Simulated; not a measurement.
# Second-order optical response of AlN

Aim: the second-order susceptibility of AlN, which has no centre of inversion.

Main program and level: unnamed code; DFT, PBE, plane-wave PAW, default files, scalar-relativistic, independent-particle optical response without local fields.

## (1) Set-up

It takes space group F-43m (No. 216, cubic). Conventional cell: a = 4.368 Å, b = 4.368 Å, c = 4.368 Å, α = 90.00°, β = 90.00°, γ = 90.00°. Nearest to Al lie 4 N at 1.89 Å. Nearest to N lie 4 Al at 1.89 Å. Farther neighbours and most contacts between anions are not listed.

As a file:

```cif
data_structure
_symmetry_space_group_name_H-M 'F-43m'
_symmetry_Int_Tables_number 216
_cell_length_a 4.3680
_cell_length_b 4.3680
_cell_length_c 4.3680
_cell_angle_alpha 90.000
_cell_angle_beta 90.000
_cell_angle_gamma 90.000
_cell_volume 83.34
loop_
_atom_site_label
_atom_site_type_symbol
_atom_site_symmetry_multiplicity
_atom_site_Wyckoff_symbol
_atom_site_fract_x
_atom_site_fract_y
_atom_site_fract_z
_atom_site_occupancy
Al1 Al 4 a 0.00000 0.00000 0.00000 1
N1 N 4 d 0.25000 0.25000 0.75000 1
```

## (2) Ground state and bands

First the ground state: is it a metal or has it a gap?

This step: DFT, PBE, plane-wave PAW, default files, scalar-relativistic, ground state.

Contents of input.yaml:

```yaml
crystal:
  lattice:
    - [0.0, 2.1839935596, 2.1839935596]
    - [2.1839935596, 0.0, 2.1839935596]
    - [2.1839935596, 2.1839935596, 0.0]
  atoms:
    - { symbol: Al, position: [0.0, 0.0, 0.0] }
    - { symbol: "N", position: [0.25, 0.25, 0.25] }
kpoints:
  mp_grid: { grid: [9, 9, 9] }
  band_path:
    path:
      - [[0.0, 0.0, 0.0], [0.5, 0.0, 0.5], [0.5, 0.25, 0.75], [0.375, 0.375, 0.75], [0.0, 0.0, 0.0], [0.5, 0.5, 0.5], [0.625, 0.25, 0.625], [0.5, 0.25, 0.75], [0.5, 0.5, 0.5], [0.375, 0.375, 0.75]]
      - [[0.625, 0.25, 0.625], [0.5, 0.0, 0.5]]
    npoints: 6
scf:
  occupations: { method: fermi_dirac, width: 0.05 }
  n_extra_bands: 6
hamiltonian:
  xc: pbe
  pseudopotentials: { kind: paw }
output:
  forces: true
  stress: true
  populations: true
  write_bands: true
  write_density: true
  write_potential: true
  elf: true
  volumetric_format: npy
```

On the command line:

```
$ dft run input.yaml --threads 4 --pin off --max-ram 8192MiB --backend cpu --events-out ev --progress --plain --runs-dir out
```

Numbers of over 12 decimals in the logs are rounded to 6 here.

What it wrote:

```text
[...]
Crystal: 2 atoms, lattice volume = 20.835 Å³
Basis set: ecut = 420 eV, 411 PW (Γ), exchange–correlation on 48×48×48 points (8 copies of the dense FFT grid, shifted against one another)
Bands: 10, of which v1, the nominal top of the filled ones, is band 4 counted from 1 (3 counted from 0)
[...]
Space group: F-43m (ITA 216), of the structure as read, at distance tolerance 2.8e-5 Å
k-points: 35 of 729 (time reversal used)
[...]
preconditioner: auto → none  [insulator: Δε(μ)=3.511 eV  Ē_g=17.826 eV  σ=0.050 eV  W_gap=1.00  n_scr=0 (ndim 8)  ℏωp=23.0 eV  f_vac=0.000  D(μ)=0.00/eV (n_scr^D=0)  ε∞_Penn≈2.7]
[...]
SCF 1 converged in 6 iterations: F = -924.203532 eV  dr2 = 4.90e-12
[...]
SCF converged after 6 iterations
Free energy (F): -924.203532 eV
[...]
Fermi energy:    8.749918 eV
[...]
```

The job ended after 0.32 s (4 threads of AMD EPYC 9R45, shared host; peak memory 0.3 GiB).

This step gave:

| Property | Result |
| --- | --- |
| free energy | -924.2035 eV |
| Fermi energy | 8.750 eV |
| gap by band count | 3.510 eV |
| electrons | 8 |
| symmetry operations | 24 |
| pressure | 4.864 GPa |
| gap on the k-mesh | 3.510 eV |
| volume | 20.83 Å³ |
| gap on the path | 3.326 eV |
| least direct gap on the path | 4.186 eV |

There is a gap, 3.33 eV on the path. The cell is left with a pressure of 4.9 GPa, as it stands unrelaxed at this level.

## (3) Spectrum

The spectrum is a sum over vertical transitions between filled and empty bands at the fixed density, so many empty bands are needed.

This step: DFT, PBE, plane-wave PAW, default files, scalar-relativistic, independent-particle optical response without local fields.

input.yaml, the sections that differ from step 2:

```yaml
kpoints:
  mp_grid: { grid: [9, 9, 9] }
scf:
  occupations: { method: fixed }
output:
  optics:
    e_range: [0, 22]
    de: 0.05
    sigma: 0.1
    nscf_kmesh: { grid: [14, 14, 14] }
    bands: { spectra_wanted_up_to: 22 }
# crystal, hamiltonian: as in step 2
```

What it wrote:

```text
[...]
Crystal: 2 atoms, lattice volume = 20.835 Å³
Basis set: ecut = 420 eV, 411 PW (Γ)
Bands: 8, of which v1, the nominal top of the filled ones, is band 4 counted from 1 (3 counted from 0)
Symmetry: 24 space group operations
[...]
k-points: 35 of 729 (time reversal used)
[...]
SCF iter   1: F=—  HF=-924.203341 eV  |F-HF|=—  |Δ(HF+E_count)|=         —  Δρ=7.10e-4  dr2=3.17e-5  ethr=1.77e-3  ⟨swp⟩=4.7  Hψ=1850  notcnv=0  defer=14
[...]
SCF iter   6: F=-924.203489 eV  HF=-924.203489 eV  |F-HF|=5.00e-12  |Δ(HF+E_count)|=   2.09e-9  Δρ=2.27e-7  dr2=4.40e-12  ethr=1.00e-12  ⟨swp⟩=1.5  Hψ=1018  notcnv=0
SCF 1 converged in 6 iterations: F = -924.203489 eV  dr2 = 4.40e-12
[...]
NSCF: frozen V_eff on 104 k-points
[...]
output.optics: what the bands over the 17 summed would add to eps1, eps2 and the energy-loss function is held between a lower and an upper bound (8 Lanczos steps). eps1, eps2 and their loss function (loss_summed_bands) are given on every row as the summed bands alone make them. Along an axis, on a row where the two bounds hold the loss function to about 1 % of the greater of itself and 0.5 % of |1/eps|, its cell (loss_completed) is given, with the completed eps1 and eps2 that it is formed of (a cell that is left empty reads nan in the table and null in the record). The two bounds hold it so along every axis on all 441 rows up to 22.000 eV. [rest of the remark cut]
SCF converged after 6 iterations
Free energy (F): -924.203489 eV
[...]
Internal energy: -924.203489 eV  (E = F + TS)
E sigma→0 (E₀):  -924.203489 eV
Fermi energy:    6.970758 eV
[...]
--- Band table (eV; the first three rows and the last of 35) ---
[...]
```

Wall time 1.4 s (4 threads); peak memory 0.53 GiB; 4.8 s of CPU time.

In the SCF lines HF is the Harris–Foulkes energy and dr2 the Hartree energy of the density residual, in eV; the loop may stop once dr2 is under the threshold and the program's other checks hold. Hψ counts applications of the Hamiltonian.

Numbers from this step:

```
electronic dielectric constant ε∞, mean over x, y and z (by symmetry where fewer were run) : 4.727
absorption onset, first axis (α over 10⁴ cm⁻¹, or the direct gap if that lies higher)      : 4.186 eV
main peak of Im epsilon, first axis                                                        : 8.000 eV
least direct gap on the mesh                                                               : 4.186 eV
bands summed                                                                               : 17
spectra valid up to                                                                        : 31.24 eV
program's estimate of the k-sum error in Im epsilon                                        : 0.19 %
electrons in the f-sum                                                                     : 6.348
```

The Im ε, any direction has structure finer than the step of the table below, so its rows give means over 0.5 eV, whole bins alone (the curve runs from 0 to 22 eV). Peaks (eV: height): 8.00: 8.89, 9.85: 5.22, 11.25: 7.26, 12.75: 6.47.

Table of Im ε, any direction by photon energy; means over each step:

```
photon energy (eV)  Im ε, any direction
               3.5                    0
               4.0               0.0365
               4.5                0.579
               5.0                 1.19
               5.5                 2.90
               6.0                 4.13
               6.5                 5.43
               7.0                 7.36
               7.5                 7.65
               8.0                 8.19
               8.5                 4.34
               9.0                 2.87
               9.5                 4.64
              10.0                 4.70
              10.5                 4.33
              11.0                 5.85
              11.5                 5.90
              12.0                 5.70
              12.5                 5.97
              13.0                 5.19
              13.5                 3.35
              14.0                 2.96
              14.5                 2.76
              15.0                 1.88
              15.5                 1.33
              16.0                 1.12
              16.5                0.982
              17.0                0.821
              17.5                0.714
              18.0                0.567
              18.5                0.419
              19.0                0.376
              19.5                0.373
              20.0                0.344
              20.5                0.314
              21.0                0.307
              21.5                0.272
```

## (4) Second-order susceptibility

The static χ(2) follows from first-order wave functions by the 2n+1 theorem, local fields included.

This step: DFT, PBE, plane-wave PAW, default files, scalar-relativistic, static second-order response by perturbation theory.

input.yaml, the sections that differ from step 3:

```yaml
dielectric:
  raman: true
# crystal, kpoints, scf, hamiltonian: as in step 3
# output: removed
```

What it wrote:

```text
[...]
Crystal: 2 atoms, lattice volume = 20.835 Å³
Basis set: ecut = 420 eV, 411 PW (Γ), exchange–correlation on 48×48×48 points (8 copies of the dense FFT grid, shifted against one another)
Bands: 8, of which v1, the nominal top of the filled ones, is band 4 counted from 1 (3 counted from 0)
[...]
k-points: 125 of 729 (irreducible under 4 space group operations, time reversal used)
[...]
SCF 1 converged in 6 iterations: F = -924.203532 eV  dr2 = 4.05e-12
[...]
DFPT response loops at Γ: preconditioner auto → none (the input reference at scf.mixing.eps_inf says where Resta's filter doesn't serve); β = 0.50; Broyden in place of MSR1
[...]
Bands: 5, of which v1, the nominal top of the filled ones, is band 4 counted from 1 (3 counted from 0)
k-points: 110
[...]
SCF 1 converged in 5 iterations: F = -924.206237 eV  dr2 = 2.19e-12
[...]
SCF converged after 6 iterations
Free energy (F): -924.203532 eV
[...]
Fermi energy:    6.970704 eV
[...]
ε∞ (high-frequency dielectric tensor):
[...]
solved inside a basis spanned on kpoints, on 10×10×10 k-points transformed towards the longest dipole: ε∞ is read to err by 1.2e-2, Z* by 9.0e-3 e (field_mesh: kpoints solves on kpoints); Z* is corrected for what the basis lacks
[...]
```

The job ended after 6.5 s (4 threads; peak memory 0.62 GiB; 24 s of CPU time).

This step gave:

| Property | Result |
| --- | --- |
| largest chi(2) component at low energy | 0.3992 pm/V |

Static second-order susceptibility; symmetry ties some of these components together. Chi2, by row:

```
component  χ(2) (pm/V)  d (pm/V)
      xyz         -0.4      -0.2
```

## (5) Summary of results

```json
{
 "gap on the path": "3.33 eV",
 "least direct gap on the path": "4.19 eV",
 "electronic dielectric constant ε∞, mean over x, y and z (by symmetry where fewer were run) (independent particles)": "4.73",
 "absorption onset, first axis (α over 10⁴ cm⁻¹, or the direct gap if that lies higher)": "4.19 eV",
 "main peak of Im epsilon, first axis": "8.00 eV",
 "largest chi(2) component at low energy (second-order susceptibility)": "0.399 pm/V"
}
```

**Reading.** The largest component at low energy is 0.399 pm/V. In the base spectrum excitons and phonon-assisted transitions are missing, and so are local fields; PBE gaps are as a rule too small, which pulls the onset down and ε∞ up. In the base run ε includes the program's bounded estimate of what the bands above those summed add.

[Logs are printed without paths, hosts, clocks, repeated set-up lines and the standing remarks that a program may print on its own settings, such as how far it seeks lower states.]

[Hosts, paths, dates, database ids (printed as entryN), source tags and the programs' standing remarks are cut or masked in the printed files.]
